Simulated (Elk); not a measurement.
## Electronic structure of magnetic SrMn2P2

How do the spin channels of SrMn2P2 fill?

Program: Elk 11.2.3 (patched build). Level of theory: PBE; all-electron APW+lo, Dirac cores, scalar-relativistic bands. Results are calculated unless marked as measured.

### 1. Starting point

Symmetry: P-3m1, No. 164, trigonal system. The conventional cell has a = 3.852 Å, b = 3.852 Å, c = 7.126 Å, α = 90.00°, β = 90.00°, γ = 120.00°. Nearest to Sr lie 6 P at 3.06 Å. Nearest to Mn lie 4 P at 2.27 to 2.32 Å. P has 4 Mn at 2.27 to 2.32 Å and 3 Sr at 3.06 Å nearest. Farther neighbours are not listed.

The cell comes from a database of computed structures and need not be the stable phase.

### 2. Ground-state run

Bands and densities of states are read from a converged potential, so the magnetic state comes first.

This is the lowest of the starts that converged (antiferro +-).

The last three numbers of an atom's line are a seed field in its sphere. It points against the wanted moment and shrinks by the factor reducebf each loop.

elk.in

```
tasks
  0

xctype
  20

rgkmax
  7.0

nempty
  8

swidth
  0.005512

reducebf
  0.5

epsengy
  1e-05

maxscl
  100

lmaxi
  3

spinpol
  .true.

sppath
  './'

avec
  7.27870795991 0.00000000000 0.00000000000
  -3.63935397995 6.30354600004 0.00000000000
  0.00000000000 0.00000000000 13.46571026337

atoms
  3
  'Sr.in'
  1
  0.0000000000 0.0000000000 0.0000000000   0.000000 0.000000 0.000000
  'Mn.in'
  2
  0.6666666700 0.3333333300 0.3877740000   0.000000 0.000000 -0.175000
  0.3333333300 0.6666666700 0.6122260000   0.000000 0.000000 0.175000
  'P.in'
  2
  0.6666666700 0.3333333300 0.7059410000   0.000000 0.000000 0.000000
  0.3333333300 0.6666666700 0.2940590000   0.000000 0.000000 0.000000

ngridk
  14 14 6
```

Launch:

```bash
> OMP_NUM_THREADS=4 elk
```

Numbers of over 12 decimals in the logs are rounded to 6 here.

Output:

```text
Warning(init1): few empty states an atom for a second variation :    8.000000000
 they are its basis, with spin, DFT+U, afieldc (12 by default), in Hartree-Fock and RDMFT; 30 and more for pressures
Warning(gndstate): core states of species 3 leak from the muffin-tin :   0.8803907126E-03

--- INFO.OUT ---
┌─────────────────────────┐
│ Elk code version 11.2.3 │
└─────────────────────────┘

All units are atomic (Hartree, Bohr, etc.)

┌─────────────────────────────────────────────────┐
│ Ground-state run starting from atomic densities │
└─────────────────────────────────────────────────┘

Lattice vectors :
   7.278707960       0.000000000       0.000000000
  -3.639353980       6.303546000       0.000000000
   0.000000000       0.000000000       13.46571026

Species : 1 (Sr)
 parameters loaded from : Sr.in
 name : strontium
 nuclear charge    :   -38.00000000
 electronic charge :    38.00000000
 atomic mass :    159721.4892
 muffin-tin radius :    2.600000000
 number of radial points in muffin-tin :   1193
 inner part over the whole radius :   0.9909106339E-02
 number on inner part of muffin-tin    :    847
 approximate nuclear radius :   0.8067967193E-04
 number of mesh points to nuclear radius :    415
 atomic positions (lattice), magnetic fields (Cartesian) :
  1 :   0.00000000  0.00000000  0.00000000    0.00000000  0.00000000  0.00000000

Species : 2 (Mn)
 parameters loaded from : Mn.in
 name : manganese
 nuclear charge    :   -25.00000000
 electronic charge :    25.00000000
 atomic mass :    100145.9370
 muffin-tin radius :    2.209223289
 number of radial points in muffin-tin :    993
 inner part over the whole radius :   0.9885921301E-02
 number on inner part of muffin-tin    :    698
 approximate nuclear radius :   0.7074591925E-04
 number of mesh points to nuclear radius :    332
 atomic positions (lattice), magnetic fields (Cartesian) :
  1 :  -0.33333333  0.33333333  0.38777400    0.00000000  0.00000000 -0.17500000
  2 :   0.33333333 -0.33333333 -0.38777400    0.00000000  0.00000000  0.17500000

Species : 3 (P)
 parameters loaded from : P.in
 name : phosphorus
 nuclear charge    :   -15.00000000
 electronic charge :    15.00000000
 atomic mass :    56461.71230
 muffin-tin radius :    2.025121348
 number of radial points in muffin-tin :    793
 inner part over the whole radius :   0.9854957698E-02
 number on inner part of muffin-tin    :    552
 approximate nuclear radius :   0.6081821256E-04
 number of mesh points to nuclear radius :    250
 atomic positions (lattice), magnetic fields (Cartesian) :
  1 :  -0.33333333  0.33333333 -0.29405900    0.00000000  0.00000000  0.00000000
  2 :   0.33333333 -0.33333333  0.29405900    0.00000000  0.00000000  0.00000000

Total number of atoms per unit cell :    5
Total muffin-tin volume :    233.5312778
 ratio of muffin-tin to unit cell volume :   0.3779867435

Spin treatment :
 spin-polarised
 global magnetic field (Cartesian) :    0.000000000       0.000000000       0.000000000
 collinear magnetisation in z-direction

Number of Bravais lattice symmetries :   24
Number of crystal symmetries         :   12
Crystal has inversion symmetry
Real symmetric eigensolver will be used

k-point grid :     14    14     6
k-point offset :    0.000000000       0.000000000       0.000000000
k-point set is reduced with full crystal symmetry group
Total number of k-points :      128

Muffin-tin radius times maximum |G+k| :    7.000000000
 using average radius
Maximum |G+k| for APW functions       :    3.162072684
Maximum (1/2)|G+k|²                   :    4.999351829
Maximum |G| for potential and density :    12.00000000
Constant for pseudocharge density :    8
 order of it for each species :   15  15  15
 order of it for pair densities of each species (exact exchange by exxq0 0: 15) :   13  10   7
Radial integration step length :    1

G-vector grid sizes :     28    28    54
Number of G-vectors :    17979

Maximum angular momentum used for
 APW functions            :    8
 outer part of muffin-tin :    6
 inner part of muffin-tin :    3

Number of empty states         :     40
Total number of valence states :    132
Total number of core states    :     68

Third-order local-orbitals added for an l without core states : T
Total number of local-orbitals :     64

Exchange-correlation functional :     20     0     0
 Perdew-Burke-Ernzerhof, Phys. Rev. Lett. 77, 3865 (1996)
 gradient requirement :    1
 generalised gradient approximation (GGA)

Smearing type :    3
 Fermi-Dirac
Smearing width :   0.5512000000E-02
Effective electronic temperature (K) :    1740.551937

Mixing type :    3
 Broyden mixing, J. Phys. A: Math. Gen. 17, L317 (1984)

Kohn-Sham potential initialised from atomic data

┌──────────────────────────────┐
│ Self-consistent loop started │
└──────────────────────────────┘

┌─────────────────┐
│ Loop number : 1 │
└─────────────────┘

Energies :
 Fermi                       :     0.160521
 sum of occupied eigenvalues :     -3605.3756988141
 electron kinetic            :      6308.3712245844
 core electron kinetic       :      6006.1747576587
 Coulomb                     :     -12234.489040887
 Coulomb potential           :     -9566.7120504510
 nuclear-nuclear             :     -836.49162167541
 electron-nuclear            :     -13249.002554137
 Hartree                     :      1851.0051349253
 Madelung                    :     -7451.1330156612
 xc potential                :     -346.80934278281
 xc effective B-field        :    -0.219736
 external B-field            :      0.000000
 exchange                    :     -251.24218356446
 correlation                 :     -5.376327
 electron entropic           :    -0.92312837149553E-02
 total energy                :     -6182.7455578517
 (external B-field energy excluded from total)

Density of states at Fermi energy :    93.08696498
 (states/Hartree/unit cell)

Estimated indirect band gap :   0.2332697121E-03
 from k-point 22 to k-point 107
Estimated direct band gap   :   0.5160614106E-02
 at k-point 3

Charges :
 core                        :    68.00000000
 valence                     :    50.00000000
 interstitial                :    8.700969579
 muffin-tins (core leakage)
  species : 1 (Sr)
   atom 1                    :    35.91216600     (  0.2902403400E-04)
  species : 2 (Mn)
   atom 1                    :    23.66221936     ( -0.2199023044E-06)
   atom 2                    :    23.66221936     ( -0.2199023044E-06)
  species : 3 (P)
   atom 1                    :    13.03121285     (  0.8911063930E-03)
   atom 2                    :    13.03121285     (  0.8911063930E-03)
 total in muffin-tins        :    109.2990304
 total calculated charge     :    117.9979616
 total charge                :    118.0000000
 error                       :   0.2038363130E-02

Moments :
 interstitial                :   0.7478774274E-16
 muffin-tins
  species : 1 (Sr)
   atom 1                    :   0.3460753417E-23
  species : 2 (Mn)
   atom 1                    :    2.370422122
   atom 2                    :   -2.370422122
  species : 3 (P)
   atom 1                    :   0.1843795065E-01
   atom 2                    :  -0.1843795065E-01
 total in muffin-tins        :  -0.4544975507E-15
 total moment                :  -0.3797098080E-15

[... earlier loops left out ...]

┌──────────────────┐
│ Loop number : 25 │
└──────────────────┘

Energies :
 Fermi                       :     0.278303
 sum of occupied eigenvalues :     -3593.6148429479
 electron kinetic            :      6308.4449661536
 core electron kinetic       :      6005.4363269928
 Coulomb                     :     -12233.450168569
 Coulomb potential           :     -9569.0194859983
 nuclear-nuclear             :     -836.49162167541
 electron-nuclear            :     -13244.503336363
 Hartree                     :      1847.5447894688
 Madelung                    :     -7448.9404255701
 xc potential                :     -332.77922156361
 xc effective B-field        :    -0.261101
 external B-field            :      0.000000
 exchange                    :     -251.07962028769
 correlation                 :     -5.376674
 electron entropic           :    -0.91868742931787E-02
 total energy                :     -6181.4706838308
 (external B-field energy excluded from total)

Density of states at Fermi energy :    92.58594407
 (states/Hartree/unit cell)

Estimated indirect band gap :   0.4043884070E-03
 from k-point 28 to k-point 3
Estimated direct band gap   :   0.7341979263E-02
 at k-point 67

Charges :
 core                        :    68.00000000
 valence                     :    50.00000000
 interstitial                :    9.015983787
 muffin-tins (core leakage)
  species : 1 (Sr)
   atom 1                    :    36.04665969     (  0.2855492560E-04)
  species : 2 (Mn)
   atom 1                    :    23.51945176     ( -0.2199028231E-06)
   atom 2                    :    23.51945176     ( -0.2199028231E-06)
  species : 3 (P)
   atom 1                    :    12.94922650     (  0.8803907126E-03)
   atom 2                    :    12.94922650     (  0.8803907126E-03)
 total in muffin-tins        :    108.9840162
 total calculated charge     :    117.9979974
 total charge                :    118.0000000
 error                       :   0.2002637545E-02

Moments :
 interstitial                :   0.3440809102E-15
 muffin-tins
  species : 1 (Sr)
   atom 1                    :  -0.4166100962E-21
  species : 2 (Mn)
   atom 1                    :    2.577018585
   atom 2                    :   -2.577018585
  species : 3 (P)
   atom 1                    :   0.2868474309E-01
   atom 2                    :  -0.2868474309E-01
 total in muffin-tins        :  -0.8951173136E-15
 total moment                :  -0.5510364034E-15

┌──────────────────────────────┐
│ Self-consistent loop stopped │
└──────────────────────────────┘

Warning : core states of species 3 leak from the muffin-tin :   0.8803907126E-03

Wrote STATE.OUT
```

Wall time 14 min (4 threads of Arm Neoverse V1, shared host); peak memory 0.71 GiB; 55 min of CPU time.

Spin moment in the muffin-tin sphere by atom:

```
atom  spin moment in the muffin-tin sphere (μB)
 Sr1                                       0.00
 Mn2                                       2.58
 Mn3                                      -2.58
  P4                                       0.03
  P5                                      -0.03
```

Read from the output:

```
density of states at the Fermi level : 3.402 states/eV/cell
moment between the spheres           : 0 μB
magnetization                        : 0 μB
final state                          : antiferromagnetic
```

### 3. Bands and density of states

The potential is kept. Point names follow a standard table for this cell's lattice and can differ from other conventions. The density of states is interpolated from the levels on the mesh (so its value at the Fermi level can differ from the smeared one of the ground-state run), and the bands are solved anew along a path of special points.

Edit elk.in of step 2 so:

```diff
@@ -1,3 +1,5 @@
 tasks
-  0
+  10
+  20
+  15
 
@@ -45,4 +47,4 @@
   2
-  0.6666666700 0.3333333300 0.3877740000   0.000000 0.000000 -0.175000
-  0.3333333300 0.6666666700 0.6122260000   0.000000 0.000000 0.175000
+  0.6666666700 0.3333333300 0.3877740000   0.000000 0.000000 -0.000175
+  0.3333333300 0.6666666700 0.6122260000   0.000000 0.000000 0.000175
   'P.in'
@@ -54 +56,15 @@
   14 14 6
+
+wplot
+  300 60 1
+  -0.35000 0.25000
+
+plot1d
+  7 84
+  0.00000000 0.00000000 0.00000000
+  0.50000000 0.00000000 0.00000000
+  0.33333333 0.33333333 0.00000000
+  0.00000000 0.00000000 0.00000000
+  0.00000000 0.00000000 0.50000000
+  0.50000000 0.00000000 0.50000000
+  0.33333333 0.33333333 0.50000000
```

Launch:

```bash
> OMP_NUM_THREADS=4 elk
```

Output:

```text
┌─────────────────────────────────┐
│ Elk code version 11.2.3 started │
└─────────────────────────────────┘

Info(readinput): the functional depends on the density's gradient
 muffin-tin radial points multiplied by    2.00000
 (not where nrmtscf is given)

┌───────────────────┐
│ Current task : 10 │
└───────────────────┘
Info(checkmt): changed muffin-tin radius of species 2 (Mn) from   2.4000 to   2.2092
Info(checkmt): changed muffin-tin radius of species 3 (P) from   2.2000 to   2.0251

Info(writedos):
 Total density of states written to TDOS.OUT

 Partial density of states written to PDOS_Sss_Aaaaa.OUT
 for all species and atoms

 Spin-quantisation axis :    0.000000000       0.000000000       1.000000000

 Eigenvalues of a random matrix symmetrised with the site
 symmetries in the Yₗₘ basis written to ELMIREP.OUT for all
 species and atoms. Degenerate eigenvalues correspond to
 irreducible representations of each site symmetry group

 Interstitial density of states written to IDOS.OUT

 Fermi energy is at zero in plots

 DOS units are states/Hartree/unit cell

┌───────────────────┐
│ Current task : 20 │
└───────────────────┘

Info(bandstr):
 Band structure plot written to BAND.OUT

 Fermi energy is at zero in plot

 Vertex location lines written to BANDLINES.OUT

┌───────────────────┐
│ Current task : 15 │
└───────────────────┘

Warning(init1): few empty states an atom for a second variation :    8.000000000
 they are its basis, with spin, DFT+U, afieldc (12 by default), in Hartree-Fock and RDMFT; 30 and more for pressures

Info(writelsj):
 muffin-tin L, S and J expectation values written to LSJ.OUT

┌──────────────────┐
│ Elk code stopped │
└──────────────────┘
```

Run time: 4.2 min. Hardware: 4 threads; peak memory 0.68 GiB.

Electronic bands along the path, in eV, zero at the Fermi level; # counts the bands kept:

```
          point  up #10  up #11  up #12  up #13  down #10  down #11  down #12  down #13
              Γ    0.39    0.39    1.51    1.76      0.39      0.39      1.51      1.76
0.47 of the way   -0.45   -0.11    0.25    1.42     -0.45     -0.11      0.25      1.42
              M   -0.90   -0.87   -0.18    0.64     -0.90     -0.87     -0.18      0.64
        halfway   -1.09   -0.81    0.00    0.43     -1.09     -0.81      0.00      0.43
              K   -1.24   -0.91    0.10    0.36     -1.24     -0.91      0.10      0.36
        halfway   -0.72   -0.35    0.16    1.20     -0.72     -0.35      0.16      1.20
              Γ    0.39    0.39    1.51    1.76      0.39      0.39      1.51      1.76
0.56 of the way    0.33    0.33    1.04    1.76      0.33      0.33      1.04      1.76
              A    0.29    0.29    0.87    1.76      0.29      0.29      0.87      1.76
0.47 of the way   -0.54   -0.07    0.67    1.19     -0.54     -0.07      0.67      1.19
              L   -1.08   -0.81    0.43    0.52     -1.08     -0.81      0.43      0.52
        halfway   -1.13   -0.90    0.15    0.60     -1.13     -0.90      0.15      0.61
              H   -1.29   -0.98    0.01    0.71     -1.29     -0.98      0.01      0.71
```

The density of states has structure finer than the step of the table below, so its rows give means over 1 eV, whole bins alone (the curve runs from -9.52 to 6.75 eV). Peaks (eV: height): up -4.7: 4.11, -3.6: 4.42, -3.2: 4.80, -1.9: 5.55; down -4.7: 4.11, -3.6: 4.42, -3.2: 4.80, -1.9: 5.55; Sr1 p up -4.7: 0.0387, -3.6: 0.0528, -3.2: 0.0438, 4.4: 0.0319; Sr1 p down -4.7: 0.0387, -3.6: 0.0528, -3.2: 0.0438, 4.4: 0.0319; Mn2 d up -3.6: 1.35, -3.2: 1.11, -1.9: 2.86, -0.8: 1.63.

The density of states by energy, zero at the Fermi level; means over each step; 7 of 8 lines; values in states/eV/cell:

```
energy (eV)     up   down  Sr1 p up  Sr1 p down  Mn2 d up  Mn2 d down  P4 p up
         -6      0      0         0           0         0           0        0
         -5   1.74   1.74    0.0134      0.0134     0.200      0.0606    0.171
         -4   1.89   1.89    0.0166      0.0166     0.540      0.0900    0.194
         -3   2.36   2.36    0.0199      0.0199     0.579       0.190    0.372
         -2   2.30   2.30   0.00957     0.00957      1.25       0.256    0.113
         -1   2.06   2.06    0.0103      0.0103     0.970       0.343   0.0304
          0   1.49   1.49   0.00468     0.00468     0.294       0.671  0.00903
          1   2.41   2.41   0.00830     0.00830     0.236        1.32   0.0351
          2   1.41   1.41   0.00547     0.00547     0.171       0.651   0.0603
          3  0.913  0.913   0.00505     0.00505    0.0615       0.278   0.0605
          4   1.22   1.22    0.0179      0.0179    0.0828       0.186   0.0568
          5   1.04   1.04    0.0110      0.0110    0.0448      0.0888   0.0269
          6   2.11   2.11    0.0208      0.0208    0.0860       0.180   0.0465
```

### 4. What came out

```json
{"state": "antiferromagnetic", "largest moment": "2.58 μB"}
```

Right at the Fermi level (the table gives means over its steps) the density of states is 2.2 states/eV a cell for spin up and 2.2 for spin down. Within the window shown, the centres of the Mn2 d states of the two spins lie 2.3 eV apart, a rough measure of the splitting of the spins. The state is the lowest of the starts that converged. These are Kohn–Sham levels without spin–orbit coupling.

[Logs and program files are shortened in this print: banners, set-up blocks, solver, clock and traceback lines can be left out without a mark of their own.]

[Logs are printed without paths, hosts, clocks, repeated set-up lines and the standing remarks that a program may print on its own settings, such as how far it seeks lower states.]

[Hosts, paths, dates, database ids (printed as entryN), source tags and the programs' standing remarks are cut or masked in the printed files.]

[Where a cell is said to come from a database of computed structures, the database is the Materials Project.]
